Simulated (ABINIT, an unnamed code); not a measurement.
# How the form of the self-energy moves the gap of KI (Cmcm), part 2 of 2

How much does the gap of KI (Cmcm) depend on the approximation to the self-energy?

ABINIT 10.8.3; LDA and many-body steps on it, plane waves. Known limits of the many-body steps: not at the basis limit; no spin-orbit coupling; coarse k mesh.

So far. Step 5 (G0W0, Hybertsen-Louie plasmon pole): Against G0W0 in ABINIT (3×3×1 mesh, 138 bands, screening to 114.3 eV, Godby-Needs plasmon pole), the gap moves by +0.074 eV. Step 6 (G0W0, von der Linden-Horsch plasmon pole): Against G0W0 in ABINIT (3×3×1 mesh, 138 bands, screening to 114.3 eV, Godby-Needs plasmon pole), the gap moves by +0.125 eV.

## 7. One-shot Hartree-Fock

This step: one-shot Hartree-Fock on LDA, plane waves, norm-conserving pseudopotentials.

Contents of run.abi:

```
acell 3*1.0 Angstrom
rprim 
  2.512660000000 -4.255227000000 0.000000000000
  2.512660000000 4.255227000000 0.000000000000
  0.000000000000 0.000000000000 8.676589000000
ntypat 2
znucl 19 53
natom 4
typat 1 1 2 2
xred 
  0.500000000000 0.500000000000 0.500000000000
  0.500000000000 0.500000000000 0.000000000000
  0.840230000000 0.159770000000 0.250000000000
  0.159770000000 0.840230000000 0.750000000000
pp_dirpath "pseudos"
pseudos "K.upf, I.upf"
ecut 32
ngkpt 3 3 1
nshiftk 1
shiftk 0 0 0
kptopt 1
chksymbreak 0
istwfk *1
occopt 1
irdwfk 1
optdriver 4
nband 20
gwcalctyp 5
ecutsigx 32
symsigma 1
nkptgw 1
kptgw 
  0.0000000000 0.0000000000 0.0000000000
bdgw 
  15 18
ixc_sigma 40
fftgw 31
indata_prefix "in"
outdata_prefix "out"
tmpdata_prefix "tmp"
```

Launch:

```bash
OMP_NUM_THREADS=1 mpirun -n 4 abinit run.abi > log
```

Numbers of over 12 decimals in the logs are rounded to 6 here.

Output:

```text
.Version 10.8.3 of ABINIT. v10.8.2 released Aug 2026.

 Symmetries : space group Cm c m (# 63); Bravais oC (1-face-center ortho.)
[... echo of the input left out ...]
== DATASET  1 ==================================================================
-   mpi_nproc: 4, omp_nthreads: 1 (-1 if OMP is not activated)

--- !DatasetInfo
iteration_state: {dtset: 1, }
dimensions: {natom: 4, nkpt: 4, mband: 20, nsppol: 1, nspinor: 1, nspden: 1, mpw: 10852, }
cutoff_energies: {ecut:  32.0, pawecutdg:  -1.0, }
[...]
16  -0.235 -11.039 -14.083   0.000   1.000   0.000 -14.083  -3.044  -3.279
       17   3.152  -6.784  -2.828   0.000   1.000   0.000  -2.828   3.956   7.107
       18   4.942  -6.642  -2.781   0.000   1.000   0.000  -2.781   3.861   8.803

== END DATASET(S) ==============================================================
================================================================================

 -outvars: echo values of variables after computation  --------
           etotal      0.0000000000E+00
            nband          20
             nkpt           4
          spgroup          63
 [... the other variables as echoed above ...]

 Calculation completed.
```

This step gave:

- quasiparticle gap on the points computed: 10.39 eV
- starting gap on the mesh: 3.387 eV
- k of the valence top: 0, 0, 0
- k of the conduction bottom: 0, 0, 0
- least direct quasiparticle gap on the computed points: 10.39 eV

Against G0W0 in ABINIT (3×3×1 mesh, 138 bands, screening to 114.3 eV, Godby-Needs plasmon pole), the gap moves by +4.824 eV.

## 8. Screening, 3×3×1 mesh, 138 bands, screening to 114.3 eV

This step: RPA screening on LDA, plane waves, norm-conserving pseudopotentials.

run.abi: that of step 7 with these lines changed.

```diff
@@ -25,14 +25,14 @@
 irdwfk 1
-optdriver 4
-nband 20
-gwcalctyp 5
-ecutsigx 32
-symsigma 1
-nkptgw 1
-kptgw 
-  0.0000000000 0.0000000000 0.0000000000
-bdgw 
-  15 18
-ixc_sigma 40
-fftgw 31
+optdriver 3
+nband 138
+ecuteps 4.2
+inclvkb 2
+awtr 1
+symchi 1
+gwcalctyp 2
+nfreqre 16
+freqremax 40 eV
+nfreqim 8
+spmeth 1
+nomegasf 120
 indata_prefix "in"
```

Output:

```text
.Version 10.8.3 of ABINIT. v10.8.2 released Aug 2026.

 Symmetries : space group Cm c m (# 63); Bravais oC (1-face-center ortho.)
[... echo of the input left out ...]
== DATASET  1 ==================================================================
-   mpi_nproc: 4, omp_nthreads: 1 (-1 if OMP is not activated)

--- !DatasetInfo
iteration_state: {dtset: 1, }
dimensions: {natom: 4, nkpt: 4, mband: 138, nsppol: 1, nspinor: 1, nspden: 1, mpw: 10852, }
cutoff_energies: {ecut:  32.0, pawecutdg:  -1.0, }
electrons: {nelect:   3.20000000E+01, charge:   0.00000000E+00, occopt:   1.00000000E+00, tsmear:   1.00000000E-02, }

 SCREENING: Calculation of the susceptibility and dielectric matrices

 Based on a program developped by R.W. Godby, V. Olevano, G. Onida, and L. Reining.
 Incorporated in ABINIT by V. Olevano, G.-M. Rignanese, and M. Torrent.
.Using double precision arithmetic ; gwpc =  8

[... cell and pseudopotentials left out ...]
--------------------------------------------------------------------------------

 ==== K-mesh for the wavefunctions ====
 Number of points in the irreducible wedge :     4
[... list of points left out ...]
 Together with  8 symmetry operations and time-reversal symmetry
 yields     9 points in the full Brillouin Zone.

 ==== Q-mesh for the screening function ====
 Number of points in the irreducible wedge :     4
[... list of points left out ...]
 Together with  8 symmetry operations and time-reversal symmetry
 yields     9 points in the full Brillouin Zone.

 setmesh: FFT mesh size selected  =    30x   30x   60
          total number of points  =        54000

 vcoul_init : cutoff-mode = AUXILIARY_FUNCTION
 q-points for optical limit:   1
     1)      0.000010    0.000020    0.000030

- screening: taking advantage of time-reversal symmetry
- Maximum band index for partially occupied states nbvw = 16
- Remaining bands to be divided among processors   nbcw = 122
- Number of bands treated by each node ~30

 Number of electrons calculated from density =   32.0000; Expected =   32.0000
 average of density, n =  0.025557
 r_s =    2.1060
 omega_plasma =   15.4211 [eV]

 calculating chi0 at frequencies [eV] :
  1    0.000000E+00    0.000000E+00
  2    2.666667E+00    0.000000E+00
  3    5.333333E+00    0.000000E+00
[...]
23    0.000000E+00    3.927479E+01
 24    0.000000E+00    5.529932E+01

--------------------------------------------------------------------------------
  q-point number  1        q = ( 0.000000, 0.000000, 0.000000) [r.l.u.]
--------------------------------------------------------------------------------
[... chi0 elements left out ...]
  [... further frequencies ...]

 No. of calculated frequencies >  15, stop printing
 For q-point:  0.000010 0.000020 0.000030
  dielectric constant =   2.9236
  dielectric constant without local fields =   3.5604

  Average fulfillment of the sum rule on Im[epsilon] for q-point    1 :     74.16  [%]
[... wings left out ...]
  q-point number  2        q = ( 0.333333, 0.000000, 0.000000) [r.l.u.]
--------------------------------------------------------------------------------
[... chi0 elements left out ...]
  [... further frequencies ...]

 No. of calculated frequencies >  15, stop printing
  Average fulfillment of the sum rule on Im[epsilon] for q-point    2 :     78.24  [%]

 [... 2 further q-points ...]
```

Numbers from this step:

```yaml
eps_infinity_with_local_fields_on_this_mesh_along_the_program_s_q_direction: 2.924
the_same_without_local_fields: 3.560
plasma_frequency: 15.42 eV
plane_waves_in_the_screening_matrix: 533
```

## 9. G0W0, contour deformation

This step: G0W0 on LDA, plane waves, norm-conserving pseudopotentials.

run.abi: that of step 8 with these lines changed.

```diff
@@ -25,14 +25,15 @@
 irdwfk 1
-optdriver 3
+optdriver 4
 nband 138
+gwcalctyp 2
+ecutsigx 32
+symsigma 1
+nkptgw 1
+kptgw 
+  0.0000000000 0.0000000000 0.0000000000
+bdgw 
+  15 18
 ecuteps 4.2
-inclvkb 2
-awtr 1
-symchi 1
-gwcalctyp 2
-nfreqre 16
-freqremax 40 eV
-nfreqim 8
-spmeth 1
-nomegasf 120
+irdscr 1
+gwmem 01
 indata_prefix "in"
```

Output:

```text
.Version 10.8.3 of ABINIT. v10.8.2 released Aug 2026.

 Symmetries : space group Cm c m (# 63); Bravais oC (1-face-center ortho.)
[... echo of the input left out ...]
== DATASET  1 ==================================================================
-   mpi_nproc: 4, omp_nthreads: 1 (-1 if OMP is not activated)

--- !DatasetInfo
iteration_state: {dtset: 1, }
dimensions: {natom: 4, nkpt: 4, mband: 138, nsppol: 1, nspinor: 1, nspden: 1, mpw: 10852, }
cutoff_energies: {ecut:  32.0, pawecutdg:  -1.0, }
[...]
16  -0.235 -11.039 -14.083   1.644   0.781  -0.280 -12.133  -1.094  -1.329
[...]
18   4.942  -6.642  -2.781  -2.726   0.823  -0.215  -5.708   0.934   5.876
       18   0.000   0.000   0.000  -0.002   0.000   0.000  -0.001  -0.001  -0.001

== END DATASET(S) ==============================================================
================================================================================

 -outvars: echo values of variables after computation  --------
           etotal      0.0000000000E+00
            nband         138
             nkpt           4
          spgroup          63
 [... the other variables as echoed above ...]

 Calculation completed.
```

This step gave:

| Item | Value |
| --- | --- |
| G0W0 gap on the points computed | 5.495 eV |
| starting gap on the mesh | 3.387 eV |
| k of the valence top | 0, 0, 0 |
| k of the conduction bottom | 0, 0, 0 |
| least direct G0W0 gap on the computed points | 5.495 eV |

Against G0W0 in ABINIT (3×3×1 mesh, 138 bands, screening to 114.3 eV, Godby-Needs plasmon pole), the gap moves by −0.067 eV.

## 10. Side by side

| run | mesh | bands | screening cutoff (eV) | DFT gap (eV) | gap on the mesh (eV) | direct (eV) | ε∞ used |
| --- | --- | --- | --- | --- | --- | --- | --- |
| G0W0, Godby-Needs plasmon pole | 3×3×1 | 138 | 114.3 | 3.387 | 5.562 | 5.562 | 2.92 |
| G0W0, Hybertsen-Louie plasmon pole | 3×3×1 | 138 | 114.3 | 3.387 | 5.636 | 5.636 | 2.92 |
| G0W0, von der Linden-Horsch plasmon pole | 3×3×1 | 138 | 114.3 | 3.387 | 5.687 | 5.687 | 2.92 |
| one-shot Hartree-Fock | 3×3×1 | - | - | 3.387 | 10.386 | 10.386 | - |
| G0W0, contour deformation | 3×3×1 | 138 | 114.3 | 3.387 | 5.495 | 5.495 | 2.92 |

## 11. Outcome

```
G0W0, Godby-Needs plasmon pole           : 5.562 eV
G0W0, Hybertsen-Louie plasmon pole       : 5.636 eV
G0W0, von der Linden-Horsch plasmon pole : 5.687 eV
one-shot Hartree-Fock                    : 10.386 eV
G0W0, contour deformation                : 5.495 eV
known limits                             : not at the basis limit; no spin-orbit coupling; coarse k mesh
```

What this shows: G0W0, Hybertsen-Louie plasmon pole: +0.074 eV against G0W0, Godby-Needs plasmon pole. G0W0, von der Linden-Horsch plasmon pole: +0.125 eV against G0W0, Godby-Needs plasmon pole. One-shot Hartree-Fock: +4.824 eV against G0W0, Godby-Needs plasmon pole. G0W0, contour deformation: −0.067 eV against G0W0, Godby-Needs plasmon pole. Bare exchange alone opens the gap to 10.39 eV; against G0W0, correlation takes back 4.82 eV. Bands and cutoff are finite, so the gap is not at the basis limit. The miss can reach some tenths of an eV and take either sign; the mesh is an error of its own. In the G0W0 runs levels were corrected at 1 k point alone, so a gap called «on the mesh» is the least over those, and an edge elsewhere would be missed. The 3×3×1 mesh is coarse for this cell, which bears on the long-range parts of exchange and screening. The many-body steps are scalar-relativistic: spin-orbit coupling is not in them.

[Paths, hosts, dates, memory and timing lines, banners, echoed tables and standing remarks are left out of the program output.]

[Logs are printed without paths, hosts, clocks, repeated set-up lines and the standing remarks that a program may print on its own settings, such as how far it seeks lower states.]

[Runs of the session that timed out or met a known fault of the program may be left out.]

[Hosts, paths, dates, database ids (printed as entryN), source tags and the programs' standing remarks are cut or masked in the printed files.]

[G0W0 gaps are taken among the corrected bands and points alone; a level outside them can change the order at an edge.]

[Where the unnamed code stands beside ABINIT at settings called matched, ABINIT's density can come from a denser mesh and the files from another edition; pairs whose starting gaps differed by over 0.03 eV were left out, so agreement reads better than it is.]
